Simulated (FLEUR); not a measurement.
# MnRh: energy against a fixed spin moment

Wanted: E(M) for MnRh, with its minima.

Calculated with FLEUR MaX-R8.1; PBE; all-electron FLAPW, Dirac cores, scalar-relativistic bands.

Most raw output is cut from this account.

### 1. Starting point

The structure is cubic, space group Pm-3m (No. 221). Conventional cell: a = 3.044 Å, b = 3.044 Å, c = 3.044 Å, α = 90.00°, β = 90.00°, γ = 90.00°. Mn has 8 Rh at 2.64 Å nearest. Nearest to Rh lie 8 Mn at 2.64 Å. Farther neighbours are not listed.

As a file:

```
Mn Rh
1.0
     3.04400    0.00000    0.00000
     0.00000    3.04400    0.00000
     0.00000    0.00000    3.04400
Mn Rh
1 1
Direct
  0.00000 0.00000 0.00000
  0.50000 0.50000 0.50000
```

### 2. Unconstrained state

The free run tells which range of moments is worth scanning.

inpgen writes inp.xml from crystal.txt; cutoffs, mixing, functional, smearing and local orbitals are then set in the file. The k list default-1 (kpts.xml, not shown) is a Γ-centred 12×12×12 mesh; where the ranks do not divide the number of points, some are split in two of half the weight.

File inp.xml:

```
<?xml version="1.0" encoding="UTF-8" standalone="no"?>
<fleurInput fleurInputVersion="0.39">
   <comment>
      MnRh
   </comment>
   <calculationSetup>
      <cutoffs Kmax="3.6" Gmax="10.8" GmaxXC="10.8" numbands="0"/>
      <scfLoop itmax="120" minDistance="0.00002" maxIterBroyd="15" imix="Anderson" alpha="0.05" precondParam="0.0" spinf="2.0" sdNocoIR="T"/>
      <coreElectrons ctail="T" frcor="F" kcrel="0" coretail_lmax="0"/>
      <xcFunctional name="pbe" relativisticCorrections="F"/>
      <magnetism jspins="2"/>
      <soc l_soc="F" theta="0.0" phi="0.0" spav="F"/>
      <expertModes spex="0" secvar="F"/>
      <geometryOptimization l_f="F" forcealpha="1.0" forcemix="BFGS" epsdisp="0.00001" epsforce="0.00001"/>
      <ldaU l_linMix="F" mixParam="0.05" spinf="1.0"/>
   </calculationSetup>
   <cell>
      <bzIntegration valenceElectrons="30.0" mode="hist" fermiSmearingEnergy="0.00183747">
         <kPointListSelection listName="default-1"/>
         <xi:include xmlns:xi="http://www.w3.org/2001/XInclude" href="kpts.xml"> </xi:include>
      </bzIntegration>
      <xi:include xmlns:xi="http://www.w3.org/2001/XInclude" href="sym.xml"> </xi:include>
      <bulkLattice scale="1.0">
         <bravaisMatrix>
            <row-1>    5.7523263232824000     0.0000000000000000     0.0000000000000000</row-1>
            <row-2>    0.0000000000000000     5.7523263232824000     0.0000000000000000</row-2>
            <row-3>    0.0000000000000000     0.0000000000000000     5.7523263232824000</row-3>
         </bravaisMatrix>
      </bulkLattice>
   </cell>
   <atomSpecies>
      <species name="Manganese 3.500" element="Mn" atomicNumber="25">
         <mtSphere radius="2.43" gridPoints="803" logIncrement="0.015"/>
         <atomicCutoffs lmax="10" lnonsphr="8"/>
         <electronConfig flipSpins="F">
            <coreConfig>(1s1/2) (2s1/2) (2p1/2) (2p3/2)</coreConfig>
            <valenceConfig>(3s1/2) (3p1/2) (3p3/2) (4s1/2) (3d3/2) (3d5/2)</valenceConfig>
            <stateOccupation state="(3d3/2)" spinUp="1.25" spinDown="0.75"/>
            <stateOccupation state="(3d5/2)" spinUp="3.0" spinDown="0.0"/>
         </electronConfig>
         <energyParameters s="4" p="4" d="3" f="4"/>
         <lo type="SCLO" l="0" n="3" eDeriv="0"/>
         <lo type="SCLO" l="1" n="3" eDeriv="0"/>
      </species>
      <species name="Rhodium (Rh)" element="Rh" atomicNumber="45">
         <mtSphere radius="2.43" gridPoints="803" logIncrement="0.016"/>
         <atomicCutoffs lmax="10" lnonsphr="8"/>
         <electronConfig flipSpins="F">
            <coreConfig>(1s1/2) (2s1/2) (2p1/2) (2p3/2) (3s1/2) (3p1/2) (3p3/2) (4s1/2) (3d3/2) (3d5/2)</coreConfig>
            <valenceConfig>(4p1/2) (4p3/2) (5s1/2) (4d3/2) (4d5/2)</valenceConfig>
            <stateOccupation state="(5s1/2)" spinUp="0.500000" spinDown="0.500000"/>
            <stateOccupation state="(4d3/2)" spinUp="1.600000" spinDown="1.600000"/>
            <stateOccupation state="(4d5/2)" spinUp="2.400000" spinDown="2.400000"/>
         </electronConfig>
         <energyParameters s="5" p="5" d="4" f="4"/>
         <lo type="SCLO" l="1" n="4" eDeriv="0"/>
      </species>
   </atomSpecies>
   <atomGroups>
      <atomGroup species="Manganese 3.500">
         <relPos label="                   1">.0000000000 .0000000000 .0000000000</relPos>
         <force calculate="T" relaxXYZ="TTT"/>
      </atomGroup>
      <atomGroup species="Rhodium (Rh)">
         <relPos label="                   2">1.000/2.000 1.000/2.000 1.000/2.000</relPos>
         <force calculate="T" relaxXYZ="TTT"/>
      </atomGroup>
   </atomGroups>
   <output dos="F" band="F" slice="F">
      <bandDOS minEnergy="-.5*Htr" maxEnergy="0.5*Htr" sigma="0.015" storeEVData="T"/>
      <plotting iplot="0" polar="F">
         <plot TwoD="T" vec1="  1.0  0.0  0.0" vec2="  0.0  1.0  0.0" vec3="  0.0  0.0  1.0" zero="  0.0  0.0  0.0" file="plot"/>
      </plotting>
      <moessbauerParams electricFieldGradient="F" isomerShift="F" coreHyperfine="F" valenceHyperfine="F"/>
   </output>
</fleurInput>
```

File crystal.txt:

```
MnRh
&input film=F cartesian=F /
3.04400000000  0.00000000000  0.00000000000
0.00000000000  3.04400000000  0.00000000000
0.00000000000  0.00000000000  3.04400000000
1.8897261246
1.0 1.0 1.0

2
25 0.00000000000  0.00000000000  0.00000000000 : 3.500
45 0.50000000000  0.50000000000  0.50000000000

&kpt div1=12 div2=12 div3=12 gamma=T /
```

Started as:

```
OMP_NUM_THREADS=1 inpgen -f crystal.txt > inpgen.log  # inp.xml is then edited as shown
OMP_NUM_THREADS=1 mpirun -n 4 fleur_MPI > fleur.log
```

Wall time 19 s (4 MPI ranks of Intel Xeon Platinum 8488C (Sapphire Rapids), shared host); peak memory 0.26 GiB.

This step gave:

```
free energy                                                       : -161742.7687 eV
program's band gap on this mesh (in a metal only a level spacing) : 0.007835 eV
magnetization                                                     : 4.098 μB
final state                                                       : ferromagnetic
largest moment                                                    : 3.541 μB
```

After 23 cycles the largest moment stands at 3.54 μB.

### 3. No spin polarisation

Changes to inp.xml since step 2:

```diff
@@ -10,3 +10,3 @@
       <xcFunctional name="pbe" relativisticCorrections="F"/>
-      <magnetism jspins="2"/>
+      <magnetism jspins="1"/>
       <soc l_soc="F" theta="0.0" phi="0.0" spav="F"/>
@@ -31,3 +31,3 @@
    <atomSpecies>
-      <species name="Manganese 3.500" element="Mn" atomicNumber="25">
+      <species name="Manganese (Mn)" element="Mn" atomicNumber="25">
          <mtSphere radius="2.43" gridPoints="803" logIncrement="0.015"/>
@@ -37,4 +37,4 @@
             <valenceConfig>(3s1/2) (3p1/2) (3p3/2) (4s1/2) (3d3/2) (3d5/2)</valenceConfig>
-            <stateOccupation state="(3d3/2)" spinUp="1.25" spinDown="0.75"/>
-            <stateOccupation state="(3d5/2)" spinUp="3.0" spinDown="0.0"/>
+            <stateOccupation state="(3d3/2)" spinUp="1.000000" spinDown="1.000000"/>
+            <stateOccupation state="(3d5/2)" spinUp="1.500000" spinDown="1.500000"/>
          </electronConfig>
@@ -59,3 +59,3 @@
    <atomGroups>
-      <atomGroup species="Manganese 3.500">
+      <atomGroup species="Manganese (Mn)">
          <relPos label="                   1">.0000000000 .0000000000 .0000000000</relPos>
```

Changes to crystal.txt since step 2:

```diff
@@ -9,3 +9,3 @@
 2
-25 0.00000000000  0.00000000000  0.00000000000 : 3.500
+25 0.00000000000  0.00000000000  0.00000000000
 45 0.50000000000  0.50000000000  0.50000000000
```

The job ended after 9.8 s (4 MPI ranks; peak memory 0.24 GiB; 38 s of CPU time).

Numbers from this step:

* free energy: -161741.4965 eV
* program's band gap on this mesh (in a metal only a level spacing): 0 eV
* final state: non-magnetic (no spin polarisation)

Its energy lies +1272.2 meV a cell from the free run's.

### 4. Moment fixed at 4.149 μB

Two Fermi energies hold the total moment; the run starts from the free run's density.

Changes to inp.xml since step 3:

```diff
@@ -10,3 +10,3 @@
       <xcFunctional name="pbe" relativisticCorrections="F"/>
-      <magnetism jspins="1"/>
+      <magnetism jspins="2" fixed_moment="4.149"/>
       <soc l_soc="F" theta="0.0" phi="0.0" spav="F"/>
@@ -31,3 +31,3 @@
    <atomSpecies>
-      <species name="Manganese (Mn)" element="Mn" atomicNumber="25">
+      <species name="Manganese 3.500" element="Mn" atomicNumber="25">
          <mtSphere radius="2.43" gridPoints="803" logIncrement="0.015"/>
@@ -37,4 +37,4 @@
             <valenceConfig>(3s1/2) (3p1/2) (3p3/2) (4s1/2) (3d3/2) (3d5/2)</valenceConfig>
-            <stateOccupation state="(3d3/2)" spinUp="1.000000" spinDown="1.000000"/>
-            <stateOccupation state="(3d5/2)" spinUp="1.500000" spinDown="1.500000"/>
+            <stateOccupation state="(3d3/2)" spinUp="1.25" spinDown="0.75"/>
+            <stateOccupation state="(3d5/2)" spinUp="3.0" spinDown="0.0"/>
          </electronConfig>
@@ -59,3 +59,3 @@
    <atomGroups>
-      <atomGroup species="Manganese (Mn)">
+      <atomGroup species="Manganese 3.500">
          <relPos label="                   1">.0000000000 .0000000000 .0000000000</relPos>
```

Started as:

```
OMP_NUM_THREADS=1 mpirun -n 4 fleur_MPI > fleur.log
```

The job ended after 12 s (4 MPI ranks; peak memory 0.26 GiB; 47 s of CPU time).

Read from the output:

| Item | Value |
| --- | --- |
| magnetization | 4.149 μB |

Its energy lies +3.1 meV a cell from the free run's.

### 5. Moment fixed at 3.458 μB

Changes to inp.xml since step 4:

```diff
@@ -10,3 +10,3 @@
       <xcFunctional name="pbe" relativisticCorrections="F"/>
-      <magnetism jspins="2" fixed_moment="4.149"/>
+      <magnetism jspins="2" fixed_moment="3.458"/>
       <soc l_soc="F" theta="0.0" phi="0.0" spav="F"/>
```

It took 19 s on 4 MPI ranks; peak memory 0.26 GiB; 74 s of CPU time.

This step gave:

| Item | Value |
| --- | --- |
| magnetization | 3.458 μB |

Its energy lies +180.5 meV a cell from the free run's.

### 6. Moment fixed at 4.841 μB

Changes to inp.xml since step 5:

```diff
@@ -10,3 +10,3 @@
       <xcFunctional name="pbe" relativisticCorrections="F"/>
-      <magnetism jspins="2" fixed_moment="3.458"/>
+      <magnetism jspins="2" fixed_moment="4.841"/>
       <soc l_soc="F" theta="0.0" phi="0.0" spav="F"/>
```

Elapsed: 14 s, on 4 MPI ranks; peak memory 0.26 GiB.

Numbers from this step:

```yaml
magnetization: 4.841 μB
```

Its energy lies +238.2 meV a cell from the free run's.

### 7. E(M)

The other moments were run in the same way.

The energy over the lowest by total spin moment:

| total spin moment (μB a cell) | energy over the lowest (meV a cell) |
| --- | --- |
| 0.00 | 1272 |
| 0.69 | 1172 |
| 1.38 | 973 |
| 2.08 | 715 |
| 2.77 | 445 |
| 3.46 | 181 |
| 4.10 | 0 |
| 4.15 | 3.12 |
| 4.84 | 238 |
| 5.53 | 734 |

Moment, largest sphere moment against total spin moment:

| total spin moment (μB a cell) | moment, largest sphere moment (μB) |
| --- | --- |
| 0.00 | 0 |
| 0.69 | 1.04 |
| 1.38 | 1.77 |
| 2.08 | 2.45 |
| 2.77 | 2.95 |
| 3.46 | 3.27 |
| 4.10 | 3.54 |
| 4.15 | 3.56 |
| 4.84 | 3.85 |
| 5.53 | 4.09 |

### 8. Results

```yaml
moment_of_the_free_run: 4.10 μB a cell
moment_of_the_lowest_point: 4.10 μB a cell
energy_of_the_spinless_run: 1272 meV a cell over the lowest
```

In words: The lowest point lies 1272 meV a cell under the spinless run, in free energy at a smearing of 0.05 eV. The point at zero is the spinless run. Opposed orders, which also have no total moment, were not run.

[Logs and program files are shortened in this print: banners, set-up blocks, solver, clock and traceback lines can be left out without a mark of their own.]

[Logs are printed without paths, hosts, clocks, repeated set-up lines and the standing remarks that a program may print on its own settings, such as how far it seeks lower states.]

[Hosts, paths, dates, database ids (printed as entryN), source tags and the programs' standing remarks are cut or masked in the printed files.]

[Where a cell is said to come from a database of computed structures, the database is the Materials Project.]
